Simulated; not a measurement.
# Collinear magnetic orders of Ni3Pt

Does Ni3Pt prefer parallel or opposed moments?

Main program and level: unnamed code; PBE; plane-wave spin-polarised DFT, collinear, PAW, self-consistent single point; PAW set soft_1.

Report form: the programs' logs are mostly left out.

## 1. The starting structure

Symmetry: Pm-3m, No. 221, cubic system. Conventional cell: a = 3.625 Å, b = 3.625 Å, c = 3.625 Å, α = 90.00°, β = 90.00°, γ = 90.00°. Nearest to Ni lie 8 Ni at 2.56 Å and 4 Pt at 2.56 Å. Nearest to Pt lie 12 Ni at 2.56 Å. Farther neighbours are not listed.

## 2. Start 1: ferro +++

A self-consistent run from these starting moments shows which magnetic state they lead to.

All moments start parallel, the simplest order.

Contents of input.yaml:

```yaml
crystal:
  lattice:
    - [3.62456679, 0.0, 0.0]
    - [0.0, 3.62456679, 0.0]
    - [0.0, 0.0, 3.62456679]
  atoms:
    - { symbol: Ni, position: [0.5, 0.0, 0.5], spin: 1.0 }
    - { symbol: Ni, position: [0.0, 0.5, 0.5], spin: 1.0 }
    - { symbol: Ni, position: [0.5, 0.5, 0.0], spin: 1.0 }
    - { symbol: Pt, position: [0.0, 0.0, 0.0] }
magnetization:
  spin_polarized: true
kpoints:
  mp_grid: { grid: [8, 8, 8] }
hamiltonian:
  xc: pbe
  pseudopotentials: { kind: paw, paw: { folder: soft_1 } }
scf:
  occupations: { method: fermi_dirac, width: 0.05 }
  lower_state_search: "off"
checkpoint:
  write: ground.run
  compress: false
  write_wavefunctions: false
  write_every: 100000
```

Launch:

```
$ dft run input.yaml --threads 4 --pin off --max-ram 8192MiB --backend cpu --events-out ev --progress --plain --runs-dir out
```

Wall time 5.6 s (4 threads of Arm Neoverse N1, shared host); peak memory 0.4 GiB; 21 s of CPU time.

Site moment by atom:

```tsv
atom	site moment (μB)
Ni1	0.702
Ni2	0.702
Ni3	0.702
Pt4	0.343
```

The run ends ferromagnetic, with moments up to 0.702 μB.

## 3. Run 2 (antiferro q=(0,0,1/2) +−+−+−)

Wavevectors q are in fractions of the reciprocal vectors of the first cell as typed.

Now an order with opposed moments, at the same cutoff and smearing.

The cell is doubled to 8 atoms to hold this order.

input.yaml, the sections that differ from step 2:

```yaml
crystal:
  lattice:
    - [3.62456679, 0.0, 0.0]
    - [0.0, 3.62456679, 0.0]
    - [0.0, 0.0, 7.24913358]
  atoms:
    - { symbol: Ni, position: [0.5, 0.0, 0.25], spin: 1.0 }
    - { symbol: Ni, position: [0.5, 0.0, 0.75], spin: -1.0 }
    - { symbol: Ni, position: [0.0, 0.5, 0.25], spin: 1.0 }
    - { symbol: Ni, position: [0.0, 0.5, 0.75], spin: -1.0 }
    - { symbol: Ni, position: [0.5, 0.5, 0.0], spin: 1.0 }
    - { symbol: Ni, position: [0.5, 0.5, 0.5], spin: -1.0 }
    - { symbol: Pt, position: [0.0, 0.0, 0.0] }
    - { symbol: Pt, position: [0.0, 0.0, 0.5] }
kpoints:
  mp_grid: { grid: [8, 8, 4] }
# magnetization, hamiltonian, scf, checkpoint: as in step 2
```

Run time: 42 s. Hardware: 4 threads; peak memory 0.71 GiB; 2.8 min of CPU time.

Site moment by atom:

```tsv
atom	site moment (μB)
Ni1	0.213
Ni2	-0.213
Ni3	0.213
Ni4	-0.213
Ni5	0.000
Ni6	0.000
Pt7	0.000
Pt8	0.000
```

The run ends antiferromagnetic, with moments up to 0.213 μB; some typed moments fell under 0.15 μB, 29.2 meV an atom above the first run in free energy.

## 4. Run 3 (antiferro q=(1/2,1/2,1/2) +−+−+−)

The density is converged from the given moments; the state reached depends on that start.

The cell is doubled to 8 atoms to hold this order.

This run holds the same structure in another cell (a 3.625 → 7.249 Å, b 3.625 → 5.126 Å, c 7.249 → 5.126 Å, α 90.0 → 60.0°, β 90.0 → 45.0°, γ 90.0 → 45.0°).

input.yaml, the sections that differ from step 3:

```yaml
crystal:
  lattice:
    - [7.24913358, 0.0, 0.0]
    - [3.62456679, 3.62456679, 0.0]
    - [3.62456679, 0.0, 3.62456679]
  atoms:
    - { symbol: Ni, position: [0.0, 0.0, 0.5], spin: 1.0 }
    - { symbol: Ni, position: [0.5, 0.0, 0.5], spin: -1.0 }
    - { symbol: Ni, position: [0.5, 0.5, 0.5], spin: 1.0 }
    - { symbol: Ni, position: [0.0, 0.5, 0.5], spin: -1.0 }
    - { symbol: Ni, position: [0.0, 0.5, 0.0], spin: 1.0 }
    - { symbol: Ni, position: [0.5, 0.5, 0.0], spin: -1.0 }
    - { symbol: Pt, position: [0.0, 0.0, 0.0] }
    - { symbol: Pt, position: [0.5, 0.0, 0.0] }
kpoints:
  mp_grid: { grid: [4, 8, 8] }
# magnetization, hamiltonian, scf, checkpoint: as in step 3
```

Wall time 17 s (4 threads); peak memory 0.72 GiB.

Site moment by atom:

```tsv
atom	site moment (μB)
Ni1	0.219
Ni2	-0.219
Ni3	0.219
Ni4	-0.219
Ni5	0.219
Ni6	-0.219
Pt7	-0.002
Pt8	0.002
```

The run ends antiferromagnetic, with moments up to 0.219 μB, 29.2 meV an atom above the first run in free energy.

## 5. Start 4: antiferro q=(0,1/2,1/2) +−+−+−

The cell is doubled to 8 atoms to hold this order.

This run holds the same structure in another cell (a 7.249 → 3.625 Å, b 5.126 → 7.249 Å, α 60.0 → 45.0°, β 45.0 → 90.0°, γ 45.0 → 90.0°).

input.yaml, the sections that differ from step 4:

```yaml
crystal:
  lattice:
    - [3.62456679, 0.0, 0.0]
    - [0.0, 7.24913358, 0.0]
    - [0.0, 3.62456679, 3.62456679]
  atoms:
    - { symbol: Ni, position: [0.5, 0.75, 0.5], spin: 1.0 }
    - { symbol: Ni, position: [0.5, 0.25, 0.5], spin: -1.0 }
    - { symbol: Ni, position: [0.0, 0.0, 0.5], spin: 1.0 }
    - { symbol: Ni, position: [0.0, 0.5, 0.5], spin: -1.0 }
    - { symbol: Ni, position: [0.5, 0.25, 0.0], spin: 1.0 }
    - { symbol: Ni, position: [0.5, 0.75, 0.0], spin: -1.0 }
    - { symbol: Pt, position: [0.0, 0.0, 0.0] }
    - { symbol: Pt, position: [0.0, 0.5, 0.0] }
kpoints:
  mp_grid: { grid: [8, 4, 8] }
# magnetization, hamiltonian, scf, checkpoint: as in step 4
```

The job ended after 80 s (4 threads; peak memory 0.87 GiB; 5.3 min of CPU time).

The run ends non-magnetic by the rule used here (no moment over 0.15 μB; the largest is 0.000), 29.5 meV an atom above the first run in free energy.

## 6. Start 5: antiferro q=(0,0,1/2) +−−++−

The cell is doubled to 8 atoms to hold this order.

input.yaml, the sections that differ from step 5:

```yaml
crystal:
  lattice:
    - [3.62456679, 0.0, 0.0]
    - [0.0, 3.62456679, 0.0]
    - [0.0, 0.0, 7.24913358]
  atoms:
    - { symbol: Ni, position: [0.5, 0.0, 0.25], spin: 1.0 }
    - { symbol: Ni, position: [0.5, 0.0, 0.75], spin: -1.0 }
    - { symbol: Ni, position: [0.0, 0.5, 0.25], spin: -1.0 }
    - { symbol: Ni, position: [0.0, 0.5, 0.75], spin: 1.0 }
    - { symbol: Ni, position: [0.5, 0.5, 0.0], spin: 1.0 }
    - { symbol: Ni, position: [0.5, 0.5, 0.5], spin: -1.0 }
    - { symbol: Pt, position: [0.0, 0.0, 0.0] }
    - { symbol: Pt, position: [0.0, 0.0, 0.5] }
kpoints:
  mp_grid: { grid: [8, 8, 4] }
# magnetization, hamiltonian, scf, checkpoint: as in step 5
```

Elapsed: 54 s, on 4 threads; peak memory 0.72 GiB; 3.5 min of CPU time.

The run ends non-magnetic by the rule used here (no moment over 0.15 μB; the largest is 0.000), 29.5 meV an atom above the first run in free energy.

## 7. Run 6 (ferri ++−)

input.yaml, the sections that differ from step 6:

```yaml
crystal:
  lattice:
    - [3.62456679, 0.0, 0.0]
    - [0.0, 3.62456679, 0.0]
    - [0.0, 0.0, 3.62456679]
  atoms:
    - { symbol: Ni, position: [0.5, 0.0, 0.5], spin: 1.0 }
    - { symbol: Ni, position: [0.0, 0.5, 0.5], spin: 1.0 }
    - { symbol: Ni, position: [0.5, 0.5, 0.0], spin: -1.0 }
    - { symbol: Pt, position: [0.0, 0.0, 0.0] }
kpoints:
  mp_grid: { grid: [8, 8, 8] }
# magnetization, hamiltonian, scf, checkpoint: as in step 6
```

It took 18 s on 4 threads; peak memory 0.49 GiB; 68 s of CPU time.

The run ends ferromagnetic, with moments up to 0.702 μB; some typed moments turned over.

## 8. The states side by side

Lowest of the starts tried; no proof of the ground state; «order kept» is no where a typed moment turned over or fell under 0.15 μB. Ranking, by row:

```tsv
typed order	final state	order kept	energy over the lowest (meV an atom)	energy (meV a magnetic atom)	largest moment (μB)	net moment (μB a cell)	atoms
ferro +++	ferromagnetic	yes	0	0	0.702	2.34	4
ferri ++-	ferromagnetic	no	0	0	0.702	2.34	4
antiferro q=(0,0,1/2) +-+-+-	antiferromagnetic	no	29.18	38.91	0.213	0	8
antiferro q=(1/2,1/2,1/2) +-+-+-	antiferromagnetic	yes	29.23	38.97	0.219	0	8
antiferro q=(0,1/2,1/2) +-+-+-	non-magnetic	no	29.45	39.27	0	0	8
antiferro q=(0,0,1/2) +--++-	non-magnetic	no	29.45	39.27	0	0	8
```

## 9. Outcome

* lowest state found: ferromagnetic (typed ferro +++)
* largest site moment in that state: 0.702 μB
* net moment a cell in that state: 2.34 μB
* next state: antiferromagnetic, 38.9 meV a magnetic atom higher

**Reading.** Of the runs that finished, the ferromagnetic state from the start «ferro +++» lies lowest, with moments up to 0.702 μB, 39 meV a magnetic atom below the next, an antiferromagnetic state. 4 of 6 starts lost or turned typed moments, so their energies belong to the state reached, not the one typed. These are free energies at a smearing of 0.05 eV; extrapolated to zero width the step to the next state is 45.2 meV a magnetic atom.

Caveats: Only free energies at a smearing of 0.05 eV are compared; with states at the Fermi level the differences shift at zero width. Only 4 distinct end states were reached, which is no proof of the ground state: further patterns and wavevectors are not in the ranking. The cell is a computed entry of a database, at its computed volume; whether it is the phase that this substance takes at low temperature was not checked, so the results belong to this structure alone. The self-consistent state leaves out spin–orbit coupling, though moments sit on 4d or 5d atoms. The program's own search for lower states was off in the run that this rests on.

[Logs and program files are shortened in this print: banners, set-up blocks, solver, clock and traceback lines can be left out without a mark of their own.]

[Logs are printed without paths, hosts, clocks, repeated set-up lines and the standing remarks that a program may print on its own settings, such as how far it seeks lower states.]

[Hosts, paths, dates, database ids (printed as entryN), source tags and the programs' standing remarks are cut or masked in the printed files.]

[Where a cell is said to come from a database of computed structures, the database is the Materials Project.]
